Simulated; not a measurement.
# Charge state 0 of Zn_Ga in GaN (F-43m)

How does the lattice of GaN (F-43m) respond to Zn_Ga at charge 0, and which states lie at the filling edge? The model is a cell of 54 host atoms with 1 Ga taken out and 1 Zn put in.

Method: plane-wave PAW DFT, r2SCAN and HSE06; relaxation and single points of a defect supercell.

Report form: the programs' logs are mostly left out.

In doubt: the hybrid run may have settled on a false gap or state (step 4), so the values of those runs are not to be relied on.

### 1. The starting structure

The cell holds 54 atoms: 26 Ga, 27 N and 1 Zn. Cell: a = 9.542 Å, b = 9.542 Å, c = 9.542 Å, α = 60.0°, β = 60.0°, γ = 60.0°. It derives from GaN (space group F-43m). Nearest the centre at fractional (0.333, 0.667, 0.667): Zn35 at 0.00 Å, N36 at 1.95 Å, N34 at 1.95 Å, N30 at 1.95 Å, N18 at 1.95 Å, Ga5 at 3.18 Å, Ga13 at 3.18 Å, Ga17 at 3.18 Å.

Structure file:

```xyz
54
Lattice="0.0000 6.7473 6.7473 6.7473 0.0000 6.7473 6.7473 6.7473 0.0000" Properties=species:S:1:pos:R:3 pbc="T T T"
Ga    0.0000    0.0000    0.0000
N     1.1245    1.1245    1.1245
Ga    2.2491    2.2491    0.0000
N     3.3736    3.3736    1.1245
Ga    4.4982    4.4982    0.0000
N     5.6227    5.6227    1.1245
Ga    2.2491    0.0000    2.2491
N     3.3736    1.1245    3.3736
Ga    4.4981    2.2491    2.2491
N     5.6228    3.3736    3.3736
Ga    6.7473    4.4982    2.2491
N     7.8719    5.6227    3.3736
Ga    4.4982    0.0000    4.4982
N     5.6227    1.1245    5.6227
Ga    6.7473    2.2491    4.4982
N     7.8719    3.3736    5.6227
Ga    8.9964    4.4982    4.4982
N    10.1209    5.6227    5.6227
Ga    0.0000    2.2491    2.2491
N     1.1245    3.3736    3.3736
Ga    2.2491    4.4981    2.2491
N     3.3736    5.6228    3.3736
Ga    4.4982    6.7473    2.2491
N     5.6227    7.8719    3.3736
Ga    2.2491    2.2491    4.4981
N     3.3736    3.3736    5.6228
Ga    4.4981    4.4981    4.4981
N     5.6228    5.6228    5.6228
Ga    6.7473    6.7473    4.4981
N     7.8719    7.8719    5.6228
Ga    4.4982    2.2491    6.7473
N     5.6227    3.3736    7.8719
Ga    6.7473    4.4981    6.7473
N     7.8719    5.6228    7.8719
Zn    8.9964    6.7473    6.7473
N    10.1209    7.8719    7.8719
Ga    0.0000    4.4982    4.4982
N     1.1245    5.6227    5.6227
Ga    2.2491    6.7473    4.4982
N     3.3736    7.8719    5.6227
Ga    4.4982    8.9964    4.4982
N     5.6227   10.1209    5.6227
Ga    2.2491    4.4982    6.7473
N     3.3736    5.6227    7.8719
Ga    4.4981    6.7473    6.7473
N     5.6228    7.8719    7.8719
Ga    6.7473    8.9964    6.7473
N     7.8719   10.1209    7.8719
Ga    4.4982    4.4982    8.9964
N     5.6227    5.6227   10.1209
Ga    6.7473    6.7473    8.9964
N     7.8719    7.8719   10.1209
Ga    8.9964    8.9964    8.9964
N    10.1209   10.1209   10.1209
```

Known beforehand: the electronic dielectric constant, 6.00, and the static one, 10.56, computed on the host (DFPT, PBEsol).

The cell's shortest repeat is 9.5 Å.

The total moment is held at 1 μB.

### 2. Relaxing the atoms, r2SCAN

Each atom starts 0.05 Å or so off its site in a random direction: a symmetric start keeps its symmetry, and would miss off-centre moves and Jahn–Teller distortions. Forces are taken on a 2×2×2 shifted mesh. The electron count is odd, so at least one spin is unpaired; this run locks the moment at 1 μB.

q0_M1.relax/input.yaml

```yaml
crystal:
  lattice:
    - [0.0, 2.24909695, 2.24909695]
    - [2.24909695, 0.0, 2.24909695]
    - [2.24909695, 2.24909695, 0.0]
  atoms:
    - { symbol: Ga, position: [0.0, 0.0, 0.0] }
    - { symbol: "N", position: [0.25, 0.25, 0.25] }
  supercell: [3, 3, 3]
  defects: [{ substitution: { at: 34, symbol: Zn } }]
basis:
  ecutwfc: 500
  xc_grid: 2
hamiltonian:
  xc: r2scan
  pseudopotentials: { kind: paw, paw: { folder: soft_1 } }
kpoints:
  mp_grid: { grid: [2, 2, 2], shift: [0.5, 0.5, 0.5] }
magnetization:
  spin_polarized: true
  initial_magnetization: 1
  spin_locking: { lock_magnetization: hard }
scf:
  occupations: { method: fixed }
  max_iter: 100
output:
  forces: true
  charged_corrections:
    epsilon: 6.0
    static_epsilon: 10.56
    defect_position: [0.333333, 0.666667, 0.666667]
relax:
  f_tol: 0.02
  max_steps: 60
  random_displacement: { amplitude: 0.05, seed: 4349 }
checkpoint:
  write: "../q0_M1.relax.run"
  compress: false
  write_wavefunctions: true
  write_every: 100000
```

The run is started by

```
$ dft run input.yaml --threads 32 --pin off --max-ram 84787MiB --backend cuda --events-out ev --progress --plain --runs-dir out --max-vram 78GiB
```

The job ended after 17 s (1 × NVIDIA GB200 with 32 threads of Arm Neoverse V2, shared host; peak memory 3.6 GiB).

Step by step:

```csv
step,energy less that of the first step (eV),largest force component (eV/Å)
1,0.0000,1.6221
2,-0.9293,0.8099
3,-1.2801,0.2048
4,-1.2881,0.0679
5,-1.2889,0.0193
6,-1.2890,0.0045
7,-1.2890,0.0010
8,-1.2890,0.0006
9,-1.2890,0.0005
```

The atoms that moved most (Å, from the sites as typed, ahead of the random displacement, the mean shift of all atoms taken out):

```csv
atom,dx,dy,dz,length
N30,-0.039,0.031,-0.040,0.064
N18,0.029,-0.034,-0.040,0.060
N34,-0.039,-0.034,0.028,0.059
N36,0.028,0.030,0.028,0.050
Zn35,0.012,0.005,0.013,0.018
Ga31,-0.004,-0.006,0.010,0.012
Ga53,0.010,-0.006,-0.003,0.012
Ga23,-0.005,0.009,-0.004,0.011
```

The largest force component ends at 0.0005 eV/Å, within the tolerance of 0.02 eV/Å. The energy fell by 1.29 eV, counted from the randomly displaced start.

Neighbours of Zn35 at the end:

```csv
atom,distance (Å)
N36,1.980
N34,2.008
N18,2.011
N30,2.023
Ga23,3.157
Ga53,3.162
Ga31,3.162
Ga21,3.166
Ga5,3.167
Ga51,3.174
Ga13,3.176
Ga47,3.178
Ga25,3.180
Ga33,3.189
Ga17,3.190
Ga29,3.197
```

### 3. Single point on the relaxed structure

This run also reports how far each state near the gap is spread, and the spin density at the nuclei.

q0_M1.semi/input.yaml

```yaml
crystal:
  checkpoint: "../q0_M1.relax.run"
  host: checkpoint
basis:
  ecutwfc: 500
  xc_grid: 2
hamiltonian:
  xc: r2scan
  pseudopotentials: { kind: paw, paw: { folder: soft_1 } }
kpoints:
  mp_grid: { grid: [2, 2, 2], shift: [0.5, 0.5, 0.5] }
magnetization:
  spin_polarized: true
  initial_magnetization: 1
  spin_locking: { lock_magnetization: hard }
scf:
  occupations: { method: fixed }
  max_iter: 100
output:
  forces: true
  charged_corrections:
    epsilon: 6.0
    static_epsilon: 10.56
    defect_position: [0.333333, 0.666667, 0.666667]
  eigenvalues: true
  eigenstates: { localisation: true }
  efg: {}
checkpoint:
  read: "../q0_M1.relax.run"
  write: "../q0_M1.semi.run"
  compress: false
  write_wavefunctions: false
  write_every: 100000
```

Wall time 5.4 s (1 × NVIDIA GB200 with 32 threads); peak memory 2.8 GiB; 78 s of CPU time.

From eigenstates.tsv, first k-point; energies on the run's zero. The participation number counts the atoms that a state is spread over, of 54; bands count from 0.

```csv
spin,band,energy (eV),occupation,participation,largest share on,share
down,236,8.763,1.00,29.7,N36,0.07
down,237,8.772,1.00,29.5,N36,0.07
down,238,8.964,1.00,8.3,N36,0.29
down,239,9.030,1.00,27.0,N34,0.08
down,240,9.045,1.00,27.1,N30,0.09
down,241,9.531,1.00,15.9,N34,0.15
down,242,9.563,0.00,14.8,N30,0.18
down,243,12.256,0.00,53.1,N2,0.02
down,244,14.017,0.00,53.0,Ga37,0.02
down,245,14.078,0.00,50.2,Ga15,0.03
down,246,14.079,0.00,50.2,Ga27,0.03
up,237,8.691,1.00,29.8,N36,0.07
up,238,8.887,1.00,24.3,N30,0.12
up,239,8.903,1.00,12.0,N36,0.23
up,240,8.919,1.00,26.6,N34,0.10
up,241,9.335,1.00,30.5,N30,0.08
up,242,9.367,1.00,26.9,N34,0.09
up,243,12.232,0.00,53.2,N2,0.02
up,244,14.002,0.00,53.1,Ga37,0.02
up,245,14.074,0.00,50.4,Ga3,0.03
up,246,14.075,0.00,50.3,Ga45,0.03
up,247,14.076,0.00,50.3,Ga7,0.03
```

The largest moments in the atoms' spheres: N30 0.14, N18 0.12, N34 0.11, N42 0.06, N20 0.05, Zn35 0.05 μB.

Isotropic hyperfine couplings from the contact spin densities (Fermi contact term with core polarisation, no dipolar part), the largest:

```csv
atom,isotope,distance from the centre (Å),contact spin density (e/Å³),A (MHz)
Ga47,69Ga,3.18,-0.442,-70.5
Ga25,69Ga,3.17,-0.432,-68.8
Ga5,69Ga,3.17,-0.412,-65.6
Ga21,69Ga,3.17,-0.395,-62.9
Ga13,69Ga,3.17,-0.346,-55.1
Ga51,69Ga,3.18,-0.340,-54.1
Ga29,69Ga,3.17,-0.334,-53.3
Ga17,69Ga,3.17,-0.282,-45.0
Ga33,69Ga,3.17,-0.272,-43.4
Zn35,67Zn,0.03,-0.946,-39.3
```

### 4. Single point on the relaxed structure, HSE06

Exact exchange opens the gap and lessens the self-interaction that spreads bound carriers; this run is a single point, since a relaxation would cost many times more. This run also reports how far each state near the gap is spread, and the spin density at the nuclei.

q0_M1.hybm/input.yaml, as its differences from q0_M1.semi/input.yaml of step 3:

```diff
@@ -4,6 +4,6 @@
 basis:
-  ecutwfc: 500
+  ecutwfc: 420
   xc_grid: 2
 hamiltonian:
-  xc: r2scan
+  xc: hse06
   pseudopotentials: { kind: paw, paw: { folder: soft_1 } }
@@ -28,4 +28,3 @@
 checkpoint:
-  read: "../q0_M1.relax.run"
-  write: "../q0_M1.semi.run"
+  write: "../q0_M1.hybm.run"
   compress: false
```

It took 59 s on 1 × NVIDIA GB200 with 32 threads; peak memory 4.2 GiB; 7 min of CPU time.

Under HSE06 at a 2×2×2 shifted mesh the largest force component on this structure is 0.16 eV/Å, so it isn't at rest in these settings.

The largest moments in the atoms' spheres: N30 0.19, N18 0.14, N34 0.12, N42 0.07, N20 0.06, N50 0.04 μB.

Contact couplings A = (2/3) μ0 ge μB gN μN ρs / (2S h), for each element's most abundant magnetic isotope:

```csv
atom,isotope,distance from the centre (Å),contact spin density (e/Å³),A (MHz)
Ga47,69Ga,3.18,-0.585,-93.2
Ga25,69Ga,3.17,-0.553,-88.1
Ga5,69Ga,3.17,-0.540,-86.0
Ga21,69Ga,3.17,-0.490,-78.1
Ga13,69Ga,3.17,-0.419,-66.8
```

From the caveats of place-levels on the HSE06 run of this state at a 2×2×2 shifted mesh, each cut to its opening words:

- charge 0 (1 μB): filled levels lie above empty ones at the fixed electron count
- charge 0 (1 μB): flagged: frontier gap under zero transfer term shift
- charge 0 (1 μB): flagged: stability check not made

### 5. Results

- charge: 0
- total moment: 1.00 μB, locked in the input
- energy gained in the first finished relaxation of this state as set up: 1.29 eV, from the randomly displaced start
- largest displacement from the ideal sites (r2SCAN): 0.06 Å
- neighbours of Zn35 (r2SCAN): N 1.98, N 2.01, N 2.01, N 2.02, Ga 3.16, Ga 3.16, Ga 3.16, Ga 3.17, Ga 3.17, Ga 3.17, Ga 3.18, Ga 3.18, Ga 3.18, Ga 3.19 Å
- move of Zn35 off its site: 0.02 Å
- states at the filling edge (r2SCAN, 2×2×2 shifted mesh): highest filled above lowest empty
- largest moment in an atom's sphere (r2SCAN, 2×2×2 shifted mesh): 0.14 μB on N30, 2.0 Å from the centre
- states at the filling edge (HSE06, 2×2×2 shifted mesh): highest filled above lowest empty
- largest moment in an atom's sphere (HSE06, 2×2×2 shifted mesh): 0.19 μB on N30, 2.0 Å from the centre

**Reading.** At charge 0 the cell relaxes by 1.29 eV from its start (a figure that depends in part on that start) in its first finished relaxation; after the last one (r2SCAN) atoms stand up to 0.06 Å from the ideal sites. place-levels (HSE06) holds charge 0 at 1 μB, and puts (+1/0) at -0.04 eV and (0/−1) at 0.37 eV above the valence top, with a gap of 3.00 eV. The energy fell by 1.289 eV from the randomly displaced start; against the sites as typed, N30 ends farthest off, by 0.06 Å, once the mean shift is taken out. Under r2SCAN at a 2×2×2 shifted mesh, the highest filled level lies above the lowest empty one, over k-points or spin channels, which fixed occupations don't describe. Under HSE06 at a 2×2×2 shifted mesh, the highest filled level lies above the lowest empty one, over k-points or spin channels, which fixed occupations don't describe. What this leaves open (r2SCAN results): r2SCAN makes the gap too small and tends to spread out bound carriers.

[Logs are printed without paths, hosts, clocks, repeated set-up lines and the standing remarks that a program may print on its own settings, such as how far it seeks lower states.]

[Hosts, paths, dates, database ids (printed as entryN), source tags and the programs' standing remarks are cut or masked in the printed files.]

[A defect's name tells the site on which it was built; relaxed atoms can leave that site.]

[For some hosts the program warned that the k-mesh of the response run may be too coarse for force constants and the static dielectric constant; such warnings are not shown here.]
